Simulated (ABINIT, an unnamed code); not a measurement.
# Er (P6_3/mmc): electron-phonon coupling, part 6 of 6

How strong is the electron-phonon coupling in Er (P6_3/mmc)?

ABINIT 10.8.3; DFT PBE, scalar-relativistic, plane waves, PseudoDojo norm-conserving, 4f in core pseudopotentials.

So far, electron-phonon coupling constant: step 10 (coupling on the Fermi surface) 0.694; step 11 (integration Gaussian, broadening 0.005 Ha) 0.600; step 12 (integration Gaussian, broadening 0.01 Ha) 0.492. Also logarithmic mean frequency weighted by the coupling (K): step 10 106; step 11 104; step 12 104.

### Step 14. Cross-check with the unnamed code

A second program on the same cell, potentials, cutoff and meshes tests the implementation of the phonon response, not its convergence. Its couplings are summed in its own way.

This step: DFT PBE, scalar-relativistic, plane waves, norm-conserving pseudopotentials, 4f in core (unnamed code).

File input.yaml:

```yaml
crystal:
  lattice:
    - [3.5639234182, 0.0, 0.0]
    - [-1.7819617091, 3.0864482173, 0.0]
    - [0.0, 0.0, 5.563654283]
  atoms:
    - { symbol: Er, position: [0.3333333333, 0.6666666667, 0.25] }
    - { symbol: Er, position: [0.6666666667, 0.3333333333, 0.75] }
kpoints:
  mp_grid: { grid: [12, 12, 6] }
hamiltonian:
  xc: pbe
  pseudopotentials:
    kind: nc
    paw: { Er: "pseudopotentials/pbe/nc/lanthanide_3plus/Er.nc.paw" }
    accuracy: standard
scf:
  occupations: { method: gaussian, width: 0.27211 }
output:
  eigenvalues: true
basis:
  ecutwfc: 598.65
phonons:
  method: dfpt
  qmesh: [4, 4, 2]
  temperatures: { t_max: 1000, t_step: 50 }
  qpath:
    path:
      - [[0.0, 0.0, 0.0], [0.5, 0.0, 0.0], [0.33333333, 0.33333333, 0.0], [0.0, 0.0, 0.0], [0.0, 0.0, 0.5], [0.5, 0.0, 0.5], [0.33333333, 0.33333333, 0.5], [0.0, 0.0, 0.5]]
      - [[0.5, 0.0, 0.5], [0.5, 0.0, 0.0]]
      - [[0.33333333, 0.33333333, 0.5], [0.33333333, 0.33333333, 0.0]]
    npoints: 10
  electrical_resistivity: { temperatures: [77, 300], mesh: [24, 24, 12] }
```

Launch:

```bash
$ dft run input.yaml --threads 16 --pin off --max-ram 32768MiB --backend cpu --events-out ev --progress --plain --runs-dir out
```

Numbers of over 12 decimals in the logs are rounded to 6 here.

Log:

```text
Warning: basis.ecutwfc = 598.65 eV is below the records' recommended 761.918815 eV, and the density's cutoff is lower with it unless basis.ecutrho_ratio is high enough to keep the records' density cutoff: compare with a run at a higher cutoff
Engine: dft, aarch64-unknown-linux-gnu
Pseudopotentials: kind: nc
Pseudopotential: Er, nc, valence charge 11, recommended cutoff 761.918815 eV (normal), <dir>
Functional definition: PBE
  parameter kappa = 0.804
  parameter beta = 0.066725
  exchange = pbe_x(kappa = kappa, mu = beta*pi^2/3)
  correlation = pbe_c(beta = beta)
Crystal: 2 atoms, lattice volume = 61.199 Å³
Basis set: ecut = 598.65 eV, 1997 PW (Γ), exchange–correlation on 60×60×96 points (8 copies of the dense FFT grid, shifted against one another)
Bands: 15, of which v1, the nominal top of the filled ones, is band 11 counted from 1 (10 counted from 0)
Symmetry: 24 space group operations
k-points: 76 of 864
Non-local potential: Er, projectors of the file, l = 0: 2, l = 1: 2, l = 2: 2, l = 3: 1
Initial density: superposition of atomic densities (chi_scale 0.1, normalization cell)
Initial wavefunctions: pseudopotential atomic-orbital guess
Functional: x = pbe(κ = 0.804, μ = 0.219515), c = pbe(β = 0.066725)
SCF iter   1: F=—  HF=-2456.851673 eV  |F-HF|=—  |Δ(HF+E_count)|=         —  Δρ=1.36e-2  dr2=1.60e-1  ethr=3.10e-3  ⟨swp⟩=4.6  Hψ=4958  notcnv=0
preconditioner: auto → Kerker (q_TF=auto, 2.301 Å⁻¹)  [metal: Δε(μ)=0.060 eV  Ē_g=2.989 eV  σ=0.272 eV  W_gap=0.12  n_scr=10 (ndim 8)  ℏωp=11.6 eV  f_vac=0.000  D(μ)=3.36/eV (n_scr^D=34)]
SCF iter   2: F=—  HF=-2456.831968 eV  |F-HF|=—  |Δ(HF+E_count)|=   1.97e-2  Δρ=9.04e-3  dr2=7.14e-2  ethr=7.26e-4  ⟨swp⟩=1.0  Hψ=1748  notcnv=0
SCF iter   3: F=—  HF=-2456.819066 eV  |F-HF|=—  |Δ(HF+E_count)|=   1.29e-2  Δρ=1.27e-3  dr2=6.04e-4  ethr=3.25e-4  ⟨swp⟩=2.8  Hψ=1934  notcnv=0
SCF iter   4: F=—  HF=-2456.818938 eV  |F-HF|=—  |Δ(HF+E_count)|=   1.28e-4  Δρ=1.82e-4  dr2=9.87e-6  ethr=2.74e-6  ⟨swp⟩=2.6  Hψ=1989  notcnv=0
SCF iter   5: F=—  HF=-2456.818936 eV  |F-HF|=—  |Δ(HF+E_count)|=   1.74e-6  Δρ=4.19e-5  dr2=8.18e-7  ethr=4.49e-8  ⟨swp⟩=2.1  Hψ=1973  notcnv=0
SCF iter   6: F=—  HF=-2456.818938 eV  |F-HF|=—  |Δ(HF+E_count)|=   1.11e-6  Δρ=4.48e-6  dr2=7.76e-9  ethr=3.72e-9  ⟨swp⟩=1.8  Hψ=1481  notcnv=0
SCF iter   7: F=—  HF=-2456.818938 eV  |F-HF|=—  |Δ(HF+E_count)|=   3.75e-9  Δρ=6.30e-7  dr2=1.36e-10  ethr=3.53e-11  ⟨swp⟩=2.2  Hψ=1954  notcnv=0
SCF iter   8: F=-2456.818938 eV  HF=-2456.818938 eV  |F-HF|=1.36e-12  |Δ(HF+E_count)|=  3.68e-11  Δρ=1.34e-7  dr2=8.44e-12  ethr=1.00e-12  ⟨swp⟩=7.0  Hψ=6358  notcnv=0
SCF 1 converged in 8 iterations: F = -2456.818938 eV  dr2 = 8.44e-12
NSCF: frozen V_eff on 76 k-points
NSCF: frozen V_eff on 172 k-points
DFPT response loops at q = (0, 0, 0) (fractional): preconditioner auto → Kerker (q_TF=auto, 2.301 Å⁻¹) (partly filled bands, converged f_vac=0.000); β = 1.00, the filter's whole step (`scf.mixing.beta` (0.50) is not read by the response loops under this deck's `scf.mixing.preconditioner`; to damp them name `kerker` or `kerker_dos`, under which they read `scf.mixing.beta`, and type it under 1.00, their step now; both keys bind the ground state too); Broyden in place of MSR1
NSCF: frozen V_eff on 344 k-points
DFPT response loops at q = (0, 0, -0.5) (fractional): mixed as the last ones told, above
NSCF: frozen V_eff on 624 k-points
DFPT response loops at q = (0, 0.25, 0) (fractional): mixed as the last ones told, above
NSCF: frozen V_eff on 624 k-points
DFPT response loops at q = (0, 0.25, -0.5) (fractional): mixed as the last ones told, above
NSCF: frozen V_eff on 344 k-points
DFPT response loops at q = (0, -0.5, 0) (fractional): mixed as the last ones told, above
NSCF: frozen V_eff on 344 k-points
DFPT response loops at q = (0, -0.5, -0.5) (fractional): mixed as the last ones told, above
NSCF: frozen V_eff on 1152 k-points
DFPT response loops at q = (0.25, 0.25, 0) (fractional): mixed as the last ones told, above
NSCF: frozen V_eff on 1152 k-points
DFPT response loops at q = (0.25, 0.25, -0.5) (fractional): mixed as the last ones told, above
SCF iter   1: F=—  HF=-2456.851673 eV  |F-HF|=—  |Δ(HF+E_count)|=         —  Δρ=1.36e-2  dr2=1.60e-1  ethr=3.10e-3  ⟨swp⟩=4.6  Hψ=4958  notcnv=0
SCF iter   2: F=—  HF=-2456.831968 eV  |F-HF|=—  |Δ(HF+E_count)|=   1.97e-2  Δρ=9.04e-3  dr2=7.14e-2  ethr=7.26e-4  ⟨swp⟩=1.0  Hψ=1748  notcnv=0
SCF iter   3: F=—  HF=-2456.819066 eV  |F-HF|=—  |Δ(HF+E_count)|=   1.29e-2  Δρ=1.27e-3  dr2=6.04e-4  ethr=3.25e-4  ⟨swp⟩=2.8  Hψ=1934  notcnv=0
SCF iter   4: F=—  HF=-2456.818938 eV  |F-HF|=—  |Δ(HF+E_count)|=   1.28e-4  Δρ=1.82e-4  dr2=9.87e-6  ethr=2.74e-6  ⟨swp⟩=2.6  Hψ=1989  notcnv=0
SCF iter   5: F=—  HF=-2456.818936 eV  |F-HF|=—  |Δ(HF+E_count)|=   1.74e-6  Δρ=4.19e-5  dr2=8.18e-7  ethr=4.49e-8  ⟨swp⟩=2.1  Hψ=1973  notcnv=0
SCF iter   6: F=—  HF=-2456.818938 eV  |F-HF|=—  |Δ(HF+E_count)|=   1.11e-6  Δρ=4.48e-6  dr2=7.76e-9  ethr=3.72e-9  ⟨swp⟩=1.8  Hψ=1481  notcnv=0
SCF iter   7: F=—  HF=-2456.818938 eV  |F-HF|=—  |Δ(HF+E_count)|=   3.75e-9  Δρ=6.30e-7  dr2=1.36e-10  ethr=3.53e-11  ⟨swp⟩=2.2  Hψ=1954  notcnv=0
SCF iter   8: F=-2456.818938 eV  HF=-2456.818938 eV  |F-HF|=1.36e-12  |Δ(HF+E_count)|=  3.82e-11  Δρ=1.34e-7  dr2=8.46e-12  ethr=1.00e-12  ⟨swp⟩=3.0  Hψ=3069  notcnv=0
SCF 2 converged in 8 iterations: F = -2456.818938 eV  dr2 = 8.46e-12
NSCF: frozen V_eff on 76 k-points
NSCF: frozen V_eff on 76 k-points
[...]
SCF converged after 8 iterations
Free energy (F): -2456.818938 eV
Harris-Foulkes:  -2456.818938 eV  (|F-HF|=1.36e-12)
Internal energy: -2456.693462 eV  (E = F + TS)
E sigma→0 (E₀):  -2456.756200 eV
Entropy (-TS):   -0.125476 eV (-62.738 meV/atom)
Fermi energy:    10.182332 eV
--- Per-component energies (eV) ---
  E_band       = -283.535911
  E_kinetic    = 606.106407
  E_local      = -1168.959071  (includes V_loc(G=0)·N_el)
  E_nonlocal   = -11.732932
  E_hartree    = 352.548553
  E_xc         = -626.254628
  E_vxc        = -414.047437  (∫ρ·V_xc dr)
  E_ewald      = -1608.401791
  E_smearing   = -0.125476  (= −TS)
  E_closure    = 0.000000  (closes the sum)
  Σ components = -2456.818938   (vs F -2456.818938, Δ=0.00e0)
--- Band table (eV; the first three rows and the last of 76) ---
  k-point 0: bands = [... 7 lower, -14.1565, 4.7110, 7.9478, 11.2023, 12.1524, 12.1524, 12.5615, 12.8745]
  k-point 1: bands = [... 7 lower, -14.2015, 4.9164, 7.7801, 11.0362, 12.0429, 12.0429, 12.3544, 12.6935]
  k-point 2: bands = [... 7 lower, -14.2206, 5.4967, 7.2046, 10.9519, 11.8391, 11.9553, 11.9553, 12.3390]
  k-point 75: bands = [... 7 lower, -14.2677, 9.6097, 9.6097, 9.7654, 9.7654, 10.6665, 10.6665, 13.3261]
--- Phonons (Γ-DFPT): 2 representative perturbations + reference (Σ response iterations 8) ---
  ASR residual: 6.758e-5 → 0.000e0 eV/Å²; symmetrization residual: 2.842e-14 eV/Å²
  ASR residual per site (eV/Å²): 6.76e-5 6.76e-5
  Γ frequencies (cm⁻¹): 0.00 0.00 0.00 66.95 66.95 113.62
--- Phonons (arbitrary-q DFPT): 8 irreducible q on the 4×4×2 mesh ---
  q = [0.0000, 0.0000, 0.0000] (star 1, of the zone-centre solve; hermiticity 1.43e-14, symmetrization 7.27e-15): -0.00 0.00 0.00 66.95 66.95 113.62
  q = [0.0000, 0.0000, -0.5000] (star 1, 2 solved perturbations in 248 linear systems a pass and spin channel, the states on 172 of 864 k-point pairs; hermiticity 3.76e-13, symmetrization 8.44e-13): 48.58 48.58 48.58 48.58 82.17 82.17
  q = [0.0000, 0.2500, 0.0000] (star 6, 3 solved perturbations on 312 of 864 k-point pairs; hermiticity 3.50e-8, symmetrization 9.69e-14): 42.98 44.14 70.37 81.38 89.21 112.61
  q = [0.0000, 0.2500, -0.5000] (star 6, 3 solved perturbations on 312 of 864 k-point pairs; hermiticity 7.66e-8, symmetrization 1.32e-13): 64.26 64.26 64.55 64.55 94.78 94.78
  q = [0.0000, -0.5000, 0.0000] (star 3, 3 solved perturbations on 172 of 864 k-point pairs; hermiticity 1.92e-13, symmetrization 4.96e-14): 57.24 67.27 91.11 100.56 103.21 104.06
  q = [0.0000, -0.5000, -0.5000] (star 3, 3 solved perturbations on 172 of 864 k-point pairs; hermiticity 6.69e-9, symmetrization 6.78e-14): 68.06 68.06 77.63 77.63 101.28 101.28
  q = [0.2500, 0.2500, 0.0000] (star 6, 2 solved perturbations in 888 linear systems a pass and spin channel, the states on 576 of 864 k-point pairs; hermiticity 7.52e-9, symmetrization 6.38e-14): 69.02 72.01 79.31 97.72 99.85 100.31
  q = [0.2500, 0.2500, -0.5000] (star 6, 2 solved perturbations in 888 linear systems a pass and spin channel, the states on 576 of 864 k-point pairs; hermiticity 2.15e-8, symmetrization 3.89e-12): 54.92 54.92 89.74 89.74 102.70 102.70
  sum rule: each row above includes the acoustic sum rule's correction from the zone centre's row sums; it moved no ω² by more than (0.33 cm⁻¹)²
  mesh force constants: q→R imaginary residual 2.26e-18; ASR residual 6.758e-5 → 0.000e0 eV/Å²; symmetrization residual 2.665e-15 eV/Å²
  interpolated dispersion: 93 rows × 6 modes
  density of states and harmonic sums: on the 20×20×12 q-mesh, interpolated from the force constants of a 4×4×2 supercell (no non-analytic term)
  largest difference from the sums on the solved wave vectors: F 2.92e-2 eV, S 3.72e-5 and C_V 8.02e-6 eV/K
  zero-point energy: 0.029271 eV/cell   skipped modes (ω ≤ 0): 3   left out of the sums: 1.04e-4 of the cell's modes: C_V's classical limit lies that fraction below 3 k_B per atom; for a crystal, a wire or a layer, F and S can be off by more, and a phonons.interpolated_qmesh denser along its periods is the remedy for the sampling
--- Electrical resistivity: potentials and phonons of a 4×4×2 supercell ---
  scattering by harmonic phonons alone, with no dipole-dipole term; scattering by other electrons, impurities, surfaces and spin disorder is left out, and so is spin–orbit coupling
  the resistivity is that of a variational response, whose dependence on the energy is improved iteratively
  at the Fermi level of each mesh (of a tensor a third of its trace):
           mesh   spin    states/(eV spin)  plasma energy (eV)         λ      λ_tr    ħω_log (meV)
       24×24×12                     1.6995              4.2269    0.6042    0.6677           8.820
        12×12×6                     1.7361              4.1186    0.6088    0.6657           8.779
          6×6×3                     1.6159              3.6835    0.5630    0.6748           8.778
  resistivity on the deck's mesh, µΩ·cm:
     T (K)       trace/3  mesh converged            xx            yy            zz    lowest order   relaxation time
     77.00      1.0651e1              no      1.2942e1      1.2942e1      6.0691e0        1.1156e1          1.0039e1
    300.00      4.9433e1              no      5.9832e1      5.9832e1      2.8634e1        5.1155e1          4.6484e1
  mean free path at 77 K (of a tensor a third of its trace): 11.8 nm by what each carries, 10.6 by the Fermi surface alone
  Hall coefficient in a weak field at 77 K (a third of the trace): -8.060e-11 m³/C (as a tensor it moves by 28.2 % between the two finest meshes); by each state's relaxation time: -7.360e-11 m³/C; by a constant relaxation time: -6.978e-11 m³/C
  mean free path at 300 K (of a tensor a third of its trace): 2.52 nm by what each carries, 2.28 by the Fermi surface alone
  Hall coefficient in a weak field at 300 K (a third of the trace): -7.206e-11 m³/C (as a tensor it moves by 24.2 % between the two finest meshes); by each state's relaxation time: -6.670e-11 m³/C; by a constant relaxation time: -6.743e-11 m³/C
  the resistivity times a path that all electrons share, by the Fermi surface of the deck's mesh alone (a third of the trace): 1.138e-15 Ω·m²
  not converged in the mesh (the resistivity at 77 K by 15.20 %; the resistivity at 300 K by 12.53 %): between neighbouring meshes, the two finest first, λ moves by 0.76 % and 7.51 %, λ_tr by 0.98 % and 5.44 % and the resistivity by up to 15.20 % and 66.06 %; an estimate, no bound, puts it up to 4.9e-8 % above the Boltzmann equation's exact value after up to 4 iterations (at most 30 are made, fewer where the estimate is under 1.0e-6 % of each spin channel's own resistivity)
  vibrations of 32 cells: unjudged by the run; compare a larger repeat
  the changes of the potential over all sites missed a rigid shift's by 0.00 % (the site terms' by 0.00 %)
  at the force constants' own smearing the fine mesh and the k-points of their solves give squared frequencies that differ by 1.1 % of the larger at the most, at (0, 0, 0)
```

Elapsed: 3.5 min, on 16 threads of Arm Neoverse V2, shared host; peak memory 3.9 GiB.

This step gave:

```
sum-rule residual before enforcement                               : 6.76e-5 eV/Å²
mean frequency                                                     : 78.7 cm⁻¹
Debye temperature (second moment)                                  : 151 K
logarithmic mean frequency                                         : 75.5 cm⁻¹
electron-phonon coupling constant                                  : 0.6042
logarithmic mean frequency weighted by the coupling                : 102.3 K
highest optical zone-centre mode (no LO-TO term)                   : 113.6 cm⁻¹
lowest mode on the q mesh (acoustic ones at the zone centre apart) : 42.98 cm⁻¹
zero-point energy per atom                                         : 14.64 meV
```

The alpha^2 F has structure finer than the step of the table below, so its rows give means over 0.5 meV, whole bins alone (the curve runs from 0.028 to 14.1 meV). Peaks (meV: height): 6.82: 0.525, 10.25: 0.47, 12.29: 0.895, 12.51: 0.641.

Table of alpha^2 F by phonon energy; means over each step:

phonon energy (meV), alpha^2 F and a bar:
```
      0.5      0.000 
      1.0      0.000 
      1.5      0.001 
      2.0      0.002 
      2.5      0.003 
      3.0      0.005 
      3.5      0.008 
      4.0      0.013 #
      4.5      0.021 #
      5.0      0.033 ##
      5.5      0.051 ##
      6.0      0.081 ####
      6.5      0.227 ###########
      7.0      0.508 #########################
      7.5      0.435 #####################
      8.0      0.343 #################
      8.5      0.315 ###############
      9.0      0.282 ##############
      9.5      0.338 ################
     10.0      0.391 ###################
     10.5      0.365 ##################
     11.0      0.325 ################
     11.5      0.311 ###############
     12.0      0.355 #################
     12.5      0.617 ##############################
     13.0      0.359 #################
     13.5      0.118 ######
```

### Step 15. The two compared: ABINIT PseudoDojo and the unnamed code, PseudoDojo

Numbers from this step:

```yaml
root_mean_square_difference: 0.03 cm⁻¹
largest_difference: 0.08 cm⁻¹
root_mean_square_difference_on_the_path: 0 cm⁻¹
largest_difference_on_the_path: 0.1 cm⁻¹
```

The two runs side by side. Further quantities:

| quantity | ABINIT PseudoDojo | unnamed code, PseudoDojo |
| --- | --- | --- |
| λ | 0.6942 | 0.604 |
| ω_log (K) | 105.5 | 102.3 |

The interpolated bands of the two lie on top of each other.

At the solved wavevectors the largest difference (acoustic modes at Γ apart) is 0.07 % of the highest mode; λ differs by 15 %.

### Step 16. Summary of results

```
space group after relaxation                                       : P6_3/mmc
volume per atom                                                    : 30.6 Å³
highest optical zone-centre mode (no LO-TO term)                   : 113.7 cm⁻¹
lowest optical zone-centre mode                                    : 67.0 cm⁻¹
q mesh                                                             : 4×4×2
lowest mode on the q mesh (acoustic ones at the zone centre apart) : 43.0 cm⁻¹
zero-point energy per atom                                         : 14.6 meV
heat capacity at 300 K                                             : 24.6 J/(mol atoms K)
vibrational entropy at 300 K                                       : 50.5 J/(mol atoms K)
electron-phonon coupling constant                                  : 0.694
logarithmic mean frequency weighted by the coupling                : 105.5 K
density of states at the Fermi level                               : 3.50 states/eV/cell
imaginary modes on the q mesh                                      : none
largest difference from the unnamed code, PseudoDojo                         : 0.08 cm⁻¹
```

In words: These meshes don't fix the electron-phonon coupling of Er (P6_3/mmc): λ on the q mesh runs from 0.49 to 0.69 with the way of summing. Er (P6_3/mmc) is dynamically stable on the 4×4×2 mesh; its spectrum reaches 114 cm⁻¹. At the PBE level the optical modes of Er (P6_3/mmc) at the zone centre run from 67 to 114 cm⁻¹. The base run prints -1.1 GPa, mostly the error of a finite basis; the relaxation, with a smoothed and higher cutoff, had brought the cell to rest. λ is 0.69 by tetrahedra on the dense mesh and 0.60 by the unnamed code's sums without a broadening; neither is converged in the meshes. ABINIT PseudoDojo and the unnamed code, PseudoDojo agree to 0.08 cm⁻¹ (0.07 % of the highest mode compared) on all solved modes but the acoustic ones at Γ. These are harmonic frequencies at zero temperature: anharmonic shifts and linewidths and thermal expansion are left out. Spin-orbit coupling is left out, which can matter for the heavy elements here. In a metal the frequencies hang on the k mesh and the smearing, most of all near Kohn anomalies. The 4f electrons are frozen in the core as for a trivalent ion, so their moments and any magnetic order are left out. The unnamed code warns that the cutoff lies 21 % under the one recommended for these files; agreement at one cutoff is not convergence.

[Host names and launcher messages were left out of these logs when they were recorded.]

[Logs are printed without paths, hosts, clocks, repeated set-up lines and the standing remarks that a program may print on its own settings, such as how far it seeks lower states.]

[Hosts, paths, dates, database ids (printed as entryN), source tags and the programs' standing remarks are cut or masked in the printed files.]
